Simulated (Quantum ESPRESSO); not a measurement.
# Grüneisen parameters and expansion of ZrB2 (P6/mmm), part 4 of 7

Which modes of ZrB2 drive its thermal expansion?

Quantum ESPRESSO 7.5; DFT PBEsol, scalar-relativistic, plane waves, GBRV ultrasoft pseudopotentials.

So far. Step 3 (Finding the static equilibrium): After the last step pw.x solved the final cell once more on a basis chosen for it, which moves the energy without moving the atoms. Step 4 (Ground state at this cell): On a basis chosen for the relaxed cell the pressure is -0.0083 GPa, small enough for phonons.

### Step 5. A displaced supercell

One atom (for the harmonic constants) or a pair of atoms (for the cubic ones) is moved by a few hundredths of an ångström; the forces on all atoms give a column of force constants. The threshold is tight because the forces are small.

System of this step: ZrB2. It takes space group Cm (No. 8, monoclinic). Conventional cell: a = 6.311 Å, b = 10.931 Å, c = 7.010 Å, α = 90.00°, β = 90.00°, γ = 90.00°. Nearest to Zr lie 12 B at 2.51 to 2.55 Å. Nearest to Zr lie 12 B at 2.53 Å. Zr has 12 B at 2.53 Å nearest. Zr has 12 B at 2.53 Å nearest. Farther neighbours are not listed.

Contents of disp-00001.in:

```
&control
   calculation = 'scf'
   prefix = 'x'
   outdir = './tmp'
   pseudo_dir = './pseudo'
   tprnfor = .true.
   disk_io = 'none'
/
&system
   ibrav = 0
   nat = 24
   ntyp = 2
   ecutwfc = 40.0
   ecutrho = 240.0
   occupations = 'smearing'
   smearing = 'mv'
   degauss = 0.02
/
&electrons
   conv_thr = 1.0d-11
   mixing_beta = 0.7
   electron_maxstep = 100
/
ATOMIC_SPECIES
 Zr     91.2240  Zr.upf
 B      10.8100  B.upf
CELL_PARAMETERS angstrom
     6.311188998    0.000000000    0.000000000
    -3.155594498    5.465650000    0.000000000
     0.000000000    0.000000000    7.010042816
ATOMIC_POSITIONS crystal
 Zr     0.002120332   0.000000000   0.002120332
 Zr     0.500000000   0.000000000   0.000000000
 Zr     0.000000000   0.500000000   0.000000000
 Zr     0.500000000   0.500000000   0.000000000
 Zr     0.000000000   0.000000000   0.500000000
 Zr     0.500000000   0.000000000   0.500000000
 Zr     0.000000000   0.500000000   0.500000000
 Zr     0.500000000   0.500000000   0.500000000
 B      0.166666667   0.333333333   0.250000000
 B      0.666666667   0.333333333   0.250000000
 B      0.166666667   0.833333333   0.250000000
 B      0.666666667   0.833333333   0.250000000
 B      0.166666667   0.333333333   0.750000000
 B      0.666666667   0.333333333   0.750000000
 B      0.166666667   0.833333333   0.750000000
 B      0.666666667   0.833333333   0.750000000
 B      0.333333333   0.166666667   0.250000000
 B      0.833333333   0.166666667   0.250000000
 B      0.333333333   0.666666667   0.250000000
 B      0.833333333   0.666666667   0.250000000
 B      0.333333333   0.166666667   0.750000000
 B      0.833333333   0.166666667   0.750000000
 B      0.333333333   0.666666667   0.750000000
 B      0.833333333   0.666666667   0.750000000
K_POINTS automatic
 6 6 5 0 0 0
```

The run is started by

```console
> OMP_NUM_THREADS=1 mpirun -n 4 pw.x -nk 4 -in disp-00001.in > disp-00001.out
```

Output:

```text
[banner, memory and clock lines left out]
Program PWSCF v.7.5

     Message from routine setup:
     using ibrav=0 with symmetry is DISCOURAGED, use correct ibrav instead

     G-vector sticks info

     bravais-lattice index     =            0
     lattice parameter (alat)  =      11.9264  a.u.
     unit-cell volume          =    1631.8126 (a.u.)^3
     number of atoms/cell      =           24
     number of atomic types    =            2
     number of electrons       =       144.00
     number of Kohn-Sham states=           86
     kinetic-energy cutoff     =      40.0000  Ry
     charge density cutoff     =     240.0000  Ry
     scf convergence threshold =      1.0E-11
     mixing beta               =       0.7000
     number of iterations used =            8  plain     mixing
     Exchange-correlation= SLA  PW   PSX  PSC
                           (   1   4  10   8   0   0   0)

     celldm(1)=  11.926419  celldm(2)=   0.000000  celldm(3)=   0.000000
     celldm(4)=   0.000000  celldm(5)=   0.000000  celldm(6)=   0.000000

     crystal axes: (cart. coord. in units of alat)
               a(1) = (   1.000000   0.000000   0.000000 )
               a(2) = (  -0.500000   0.866025   0.000000 )
               a(3) = (   0.000000   0.000000   1.110733 )

     reciprocal axes: (cart. coord. in units 2 pi/alat)
               b(1) = (  1.000000  0.577350 -0.000000 )
               b(2) = (  0.000000  1.154701  0.000000 )
               b(3) = (  0.000000 -0.000000  0.900307 )

     PseudoPot. # 1 for Zr read from file:
     ./pseudo/Zr.upf
     Pseudo is Ultrasoft + core correction, Zval = 12.0
     Using radial grid of  887 points,  6 beta functions with:
                l(1) =   0
                l(2) =   0
                l(3) =   1
                l(4) =   1
                l(5) =   2
                l(6) =   2
     Q(r) pseudized with  6 coefficients,  rinner =    1.200   1.200   1.200
                                                       1.200   1.200

     PseudoPot. # 2 for B  read from file:
     ./pseudo/B.upf
     Pseudo is Ultrasoft + core correction, Zval =  3.0
     Using radial grid of  781 points,  4 beta functions with:
                l(1) =   0
                l(2) =   0
                l(3) =   1
                l(4) =   1
     Q(r) pseudized with  8 coefficients,  rinner =    1.100   1.100   1.100

     atomic species   valence    mass     pseudopotential
     Zr               12.00    91.22400     Zr( 1.00)
     B                 3.00    10.81000     B ( 1.00)

      2 Sym. Ops. (no inversion) found

   Cartesian axes

     site n.     atom                  positions (alat units)
         1        Zr     tau(   1) = (   0.0021203   0.0000000   0.0023551  )
         2        Zr     tau(   2) = (   0.5000000   0.0000000   0.0000000  )
         3        Zr     tau(   3) = (  -0.2500000   0.4330127   0.0000000  )
         4        Zr     tau(   4) = (   0.2500000   0.4330127   0.0000000  )
         5        Zr     tau(   5) = (   0.0000000   0.0000000   0.5553663  )
         6        Zr     tau(   6) = (   0.5000000   0.0000000   0.5553663  )
         7        Zr     tau(   7) = (  -0.2500000   0.4330127   0.5553663  )
         8        Zr     tau(   8) = (   0.2500000   0.4330127   0.5553663  )
         9        B      tau(   9) = (   0.0000000   0.2886751   0.2776831  )
        10        B      tau(  10) = (   0.5000000   0.2886751   0.2776831  )
        11        B      tau(  11) = (  -0.2500000   0.7216878   0.2776831  )
        12        B      tau(  12) = (   0.2500000   0.7216878   0.2776831  )
        13        B      tau(  13) = (   0.0000000   0.2886751   0.8330494  )
        14        B      tau(  14) = (   0.5000000   0.2886751   0.8330494  )
        15        B      tau(  15) = (  -0.2500000   0.7216878   0.8330494  )
        16        B      tau(  16) = (   0.2500000   0.7216878   0.8330494  )
        17        B      tau(  17) = (   0.2500000   0.1443376   0.2776831  )
        18        B      tau(  18) = (   0.7500000   0.1443376   0.2776831  )
        19        B      tau(  19) = (  -0.0000000   0.5773503   0.2776831  )
        20        B      tau(  20) = (   0.5000000   0.5773503   0.2776831  )
        21        B      tau(  21) = (   0.2500000   0.1443376   0.8330494  )
        22        B      tau(  22) = (   0.7500000   0.1443376   0.8330494  )
        23        B      tau(  23) = (  -0.0000000   0.5773503   0.8330494  )
        24        B      tau(  24) = (   0.5000000   0.5773503   0.8330494  )

     number of k points=    55  Marzari-Vanderbilt smearing, width (Ry)=  0.0200
                       cart. coord. in units 2pi/alat
        k(    1) = (   0.0000000   0.0000000   0.0000000), wk =   0.0111111
        k(    2) = (   0.0000000   0.0000000   0.1800614), wk =   0.0222222
        k(    3) = (   0.0000000   0.0000000   0.3601227), wk =   0.0222222
        k(    4) = (   0.0000000   0.1924501   0.0000000), wk =   0.0222222
        k(    5) = (   0.0000000   0.1924501   0.1800614), wk =   0.0444444
        k(    6) = (   0.0000000   0.1924501   0.3601227), wk =   0.0444444
        k(    7) = (   0.0000000   0.3849002   0.0000000), wk =   0.0222222
        k(    8) = (   0.0000000   0.3849002   0.1800614), wk =   0.0444444
        k(    9) = (   0.0000000   0.3849002   0.3601227), wk =   0.0444444
        k(   10) = (   0.0000000  -0.5773503   0.0000000), wk =   0.0111111
        k(   11) = (   0.0000000  -0.5773503   0.1800614), wk =   0.0222222
        k(   12) = (   0.0000000  -0.5773503   0.3601227), wk =   0.0222222
        k(   13) = (   0.1666667   0.2886751   0.0000000), wk =   0.0444444
        k(   14) = (   0.1666667   0.2886751   0.1800614), wk =   0.0444444
        k(   15) = (   0.1666667   0.2886751   0.3601227), wk =   0.0444444
        k(   16) = (   0.1666667   0.4811252   0.0000000), wk =   0.0444444
[...]
k(   48) = (   0.3333333  -0.3849002   0.1800614), wk =   0.0444444
        k(   49) = (   0.1666667  -0.4811252  -0.3601227), wk =   0.0444444
        k(   50) = (  -0.3333333   0.3849002   0.3601227), wk =   0.0444444
        k(   51) = (   0.5000000   0.0962250   0.3601227), wk =   0.0444444
        k(   52) = (  -0.5000000  -0.0962250   0.3601227), wk =   0.0444444
        k(   53) = (   0.3333333  -0.3849002   0.3601227), wk =   0.0444444
        k(   54) = (   0.3333333  -0.5773503  -0.1800614), wk =   0.0222222
        k(   55) = (   0.3333333  -0.5773503  -0.3601227), wk =   0.0222222

     Dense  grid:   102455 G-vectors     FFT dimensions: (  60,  60,  72)

[...]
18.4158  18.4164  18.5173  18.5180  19.3621  19.3783

          k = 0.0000-0.5774 0.3601 (  6970 PWs)   bands (ev):

[...]
18.2009  18.2063  18.4188  18.4372  19.3253  19.3358

          k = 0.1667 0.2887 0.0000 (  6978 PWs)   bands (ev):

[...]
18.8685  18.8763  19.1585  19.2576  19.4147  19.5919

          k = 0.1667 0.2887 0.1801 (  6969 PWs)   bands (ev):

[...]
18.7544  18.9285  18.9624  19.2785  19.2851  19.4157

          k = 0.1667 0.2887 0.3601 (  6978 PWs)   bands (ev):

[...]
18.3805  18.9013  18.9330  19.6925  19.7208  19.7811

          k = 0.1667 0.4811 0.0000 (  6981 PWs)   bands (ev):

[...]
18.5622  18.7987  18.8112  18.9397  19.3219  19.4356

          k = 0.1667 0.4811 0.1801 (  6978 PWs)   bands (ev):

[...]
k = 0.1667 0.4811 0.3601 (  6974 PWs)   bands (ev):

[...]
k = 0.3333 0.5774 0.0000 (  7002 PWs)   bands (ev):

[...]
k = 0.3333 0.5774 0.1801 (  6987 PWs)   bands (ev):

[...]
k = 0.3333 0.5774 0.3601 (  6963 PWs)   bands (ev):

[...]
k =-0.1667 0.0962 0.0000 (  6949 PWs)   bands (ev):

[...]
k =-0.1667 0.0962 0.1801 (  6952 PWs)   bands (ev):

[...]
k = 0.1667 0.0962 0.1801 (  6952 PWs)   bands (ev):

[...]
k =-0.1667 0.0962 0.3601 (  6963 PWs)   bands (ev):

[...]
k = 0.1667 0.0962 0.3601 (  6963 PWs)   bands (ev):

[...]
k =-0.3333 0.1925 0.0000 (  6973 PWs)   bands (ev):

[...]
k =-0.3333 0.1925 0.1801 (  6967 PWs)   bands (ev):

[...]
k = 0.3333 0.1925 0.1801 (  6967 PWs)   bands (ev):

[...]
k =-0.3333 0.1925 0.3601 (  6957 PWs)   bands (ev):

[...]
k = 0.3333 0.1925 0.3601 (  6957 PWs)   bands (ev):

[...]
k = 0.5000-0.2887 0.0000 (  7000 PWs)   bands (ev):

[...]
k = 0.5000-0.2887 0.1801 (  6970 PWs)   bands (ev):

[...]
k = 0.5000-0.2887 0.3601 (  6970 PWs)   bands (ev):

[...]
k = 0.3333-0.0000 0.0000 (  6978 PWs)   bands (ev):

[...]
k = 0.1667-0.2887-0.1801 (  6969 PWs)   bands (ev):

[...]
k = 0.3333-0.0000 0.1801 (  6969 PWs)   bands (ev):

[...]
k =-0.3333 0.0000 0.1801 (  6969 PWs)   bands (ev):

[...]
k = 0.1667-0.2887-0.3601 (  6978 PWs)   bands (ev):

[...]
k = 0.3333-0.0000 0.3601 (  6978 PWs)   bands (ev):

[...]
k =-0.3333 0.0000 0.3601 (  6978 PWs)   bands (ev):

[...]
k =-0.3333 0.3849 0.0000 (  6981 PWs)   bands (ev):

[...]
k = 0.5000 0.0962 0.0000 (  6981 PWs)   bands (ev):

[...]
k = 0.1667-0.4811-0.1801 (  6978 PWs)   bands (ev):

[...]
k =-0.3333 0.3849 0.1801 (  6978 PWs)   bands (ev):

[...]
k = 0.5000 0.0962 0.1801 (  6978 PWs)   bands (ev):

[...]
k =-0.5000-0.0962 0.1801 (  6978 PWs)   bands (ev):

[...]
k = 0.3333-0.3849 0.1801 (  6978 PWs)   bands (ev):

[...]
18.5493  18.7167  19.0859  19.1624  19.2913  19.3286

          k = 0.1667-0.4811-0.3601 (  6974 PWs)   bands (ev):

[...]
18.8748  19.1871  19.2419  19.2500  19.3841  19.8572

          k =-0.3333 0.3849 0.3601 (  6974 PWs)   bands (ev):

[...]
18.8748  19.1873  19.2396  19.2523  19.3840  19.8567

          k = 0.5000 0.0962 0.3601 (  6974 PWs)   bands (ev):

[...]
18.8752  19.1872  19.2419  19.2487  19.3846  19.8573

          k =-0.5000-0.0962 0.3601 (  6974 PWs)   bands (ev):

[...]
18.8746  19.1870  19.2400  19.2522  19.3839  19.8571

          k = 0.3333-0.3849 0.3601 (  6974 PWs)   bands (ev):

[...]
18.8750  19.1872  19.2418  19.2490  19.3845  19.8574

          k = 0.3333-0.5774-0.1801 (  6987 PWs)   bands (ev):

[...]
18.9449  18.9475  18.9521  19.3410  19.6005  19.6017

          k = 0.3333-0.5774-0.3601 (  6963 PWs)   bands (ev):

[...]
-10.6354 -10.6339 -10.6130 -10.5960 -10.5936 -10.5920 -10.5869 -10.5850
   -10.5821 -10.5155 -10.2132 -10.2130 -10.2130 -10.2009 -10.2007 -10.2007
     5.1907   5.1921   5.1936   5.4752   5.4761   5.4773   7.6201   7.6201
     7.9396   7.9397   9.7185  10.3524  10.6866  10.6879  10.6931  10.7146
    10.7191  10.7199  11.1621  11.1634  11.1646  11.4588  11.4599  11.4608
    12.5716  12.5735  12.5754  12.7846  12.7868  12.7893  13.4220  13.4222
    13.4737  13.4737  14.5908  14.6000  14.6085  15.2820  15.2891  15.2965
    16.0170  16.0194  16.0211  16.9931  16.9943  16.9960  18.9998  19.0001
    19.5838  19.7471  19.7514  19.7559  19.9151  20.0559

     the Fermi energy is    16.1401 ev

!    total energy              =    -896.67865301 Ry
     estimated scf accuracy    <          7.2E-12 Ry
     smearing contrib. (-TS)   =      -0.00139707 Ry
     internal energy E=F+TS    =    -896.67725594 Ry

     The total energy is F=E-TS. E is the sum of the following terms:
     one-electron contribution =     -26.17281428 Ry
     hartree contribution      =      97.08407378 Ry
     xc contribution           =    -190.44247150 Ry
     ewald contribution        =    -777.14604393 Ry

     convergence has been achieved in  16 iterations

     negative rho (up, down):  4.801E-01 0.000E+00

     Forces acting on atoms (cartesian axes, Ry/au):

     atom    1 type  1   force =    -0.01140206    0.00000000   -0.01124790
     atom    2 type  1   force =     0.00219479   -0.00000000    0.00037762
     atom    3 type  1   force =     0.00078606   -0.00081297    0.00037781
     atom    4 type  1   force =     0.00078606    0.00081297    0.00037781
     atom    5 type  1   force =    -0.00002626    0.00000000    0.00025702
     atom    6 type  1   force =     0.00061013   -0.00000000    0.00040093
     atom    7 type  1   force =    -0.00003139   -0.00037032    0.00040057
     atom    8 type  1   force =    -0.00003139    0.00037032    0.00040057
     atom    9 type  2   force =     0.00012420    0.00058646    0.00072604
     atom   10 type  2   force =     0.00035123    0.00000124    0.00002685
     atom   11 type  2   force =     0.00120824   -0.00062642    0.00110095
     atom   12 type  2   force =     0.00016306    0.00002196    0.00038502
     atom   13 type  2   force =     0.00012780   -0.00056303    0.00070117
     atom   14 type  2   force =     0.00034151    0.00000111    0.00001653
     atom   15 type  2   force =     0.00014654   -0.00001118    0.00039195
     atom   16 type  2   force =     0.00109445    0.00055784    0.00097929
     atom   17 type  2   force =     0.00120824    0.00062642    0.00110095
     atom   18 type  2   force =     0.00016306   -0.00002196    0.00038502
     atom   19 type  2   force =     0.00035123   -0.00000124    0.00002685
     atom   20 type  2   force =     0.00012420   -0.00058646    0.00072604
     atom   21 type  2   force =     0.00014654    0.00001118    0.00039195
     atom   22 type  2   force =     0.00109445   -0.00055784    0.00097929
     atom   23 type  2   force =     0.00034151   -0.00000111    0.00001653
     atom   24 type  2   force =     0.00012780    0.00056303    0.00070117

     Total force =     0.016769     Total SCF correction =     0.000008
     Message from routine punch:
     Nothing written, as per user request (disk_io='none')
```

Elapsed: 7.6 min, on 4 MPI ranks of Arm Neoverse V1, shared host.

Force by atom:

```csv
atom,x (eV/Å),y (eV/Å),z (eV/Å),size
Zr1,-0.293,0.000,-0.289,0.412
Zr2,0.056,0.000,0.010,0.057
Zr3,0.020,-0.021,0.010,0.031
Zr4,0.020,0.021,0.010,0.031
Zr5,-0.001,0.000,0.007,0.007
Zr6,0.016,0.000,0.010,0.019
Zr7,-0.001,-0.010,0.010,0.014
Zr8,-0.001,0.010,0.010,0.014
B9,0.003,0.015,0.019,0.024
B10,0.009,0.000,0.001,0.009
B11,0.031,-0.016,0.028,0.045
B12,0.004,0.001,0.010,0.011
B13,0.003,-0.014,0.018,0.023
B14,0.009,0.000,0.000,0.009
B15,0.004,0.000,0.010,0.011
B16,0.028,0.014,0.025,0.040
B17,0.031,0.016,0.028,0.045
B18,0.004,-0.001,0.010,0.011
B19,0.009,0.000,0.001,0.009
B20,0.003,-0.015,0.019,0.024
B21,0.004,0.000,0.010,0.011
B22,0.028,-0.014,0.025,0.040
B23,0.009,0.000,0.000,0.009
B24,0.003,0.014,0.018,0.023
```

### Step 6. Forces on a displaced cell

One atom (for the harmonic constants) or a pair of atoms (for the cubic ones) is moved by a few hundredths of an ångström; the forces on all atoms give a column of force constants. The threshold is tight because the forces are small.

disp-00002.in, as its differences from disp-00001.in of step 5:

```diff
@@ -31,3 +31,3 @@
 ATOMIC_POSITIONS crystal
- Zr     0.002120332   0.000000000   0.002120332
+ Zr     0.000000000   0.000000000   0.000000000
  Zr     0.500000000   0.000000000   0.000000000
@@ -39,3 +39,3 @@
  Zr     0.500000000   0.500000000   0.500000000
- B      0.166666667   0.333333333   0.250000000
+ B      0.168786998   0.333333333   0.252120332
  B      0.666666667   0.333333333   0.250000000
```

The run is started by

```console
> OMP_NUM_THREADS=1 mpirun -n 4 pw.x -nk 4 -in disp-00002.in > disp-00002.out
```

Output:

```text
[banner, memory and clock lines left out]
Program PWSCF v.7.5

     G-vector sticks info

     bravais-lattice index     =            0
     lattice parameter (alat)  =      11.9264  a.u.
     unit-cell volume          =    1631.8126 (a.u.)^3
     number of atoms/cell      =           24
     number of atomic types    =            2
     number of electrons       =       144.00
     number of Kohn-Sham states=           86
[...]
atom    2 type  1   force =     0.00034370   -0.00000179    0.00002343
     atom    3 type  1   force =     0.00095440   -0.00047656    0.00110308
[...]
atom   23 type  2   force =    -0.00005994   -0.00000025   -0.00010492
     atom   24 type  2   force =     0.00014137   -0.00000010    0.00024887

     Total force =     0.012194     Total SCF correction =     0.000004
     Message from routine punch:
     Nothing written, as per user request (disk_io='none')
[key lines of the parts left out:]
!    total energy              =    -896.67874251 Ry
the Fermi energy is    16.1401 ev
convergence has been achieved in  17 iterations
```

Wall time 13 min (4 MPI ranks).

[end of part 4 of 7]

[Logs are printed without paths, hosts, clocks, repeated set-up lines and the standing remarks that a program may print on its own settings, such as how far it seeks lower states.]

[Hosts, paths, dates, database ids (printed as entryN), source tags and the programs' standing remarks are cut or masked in the printed files.]

[A step with changed settings may run another functional than the one named; its input shows which.]

[Of the runs on displaced cells, only some may be shown.]
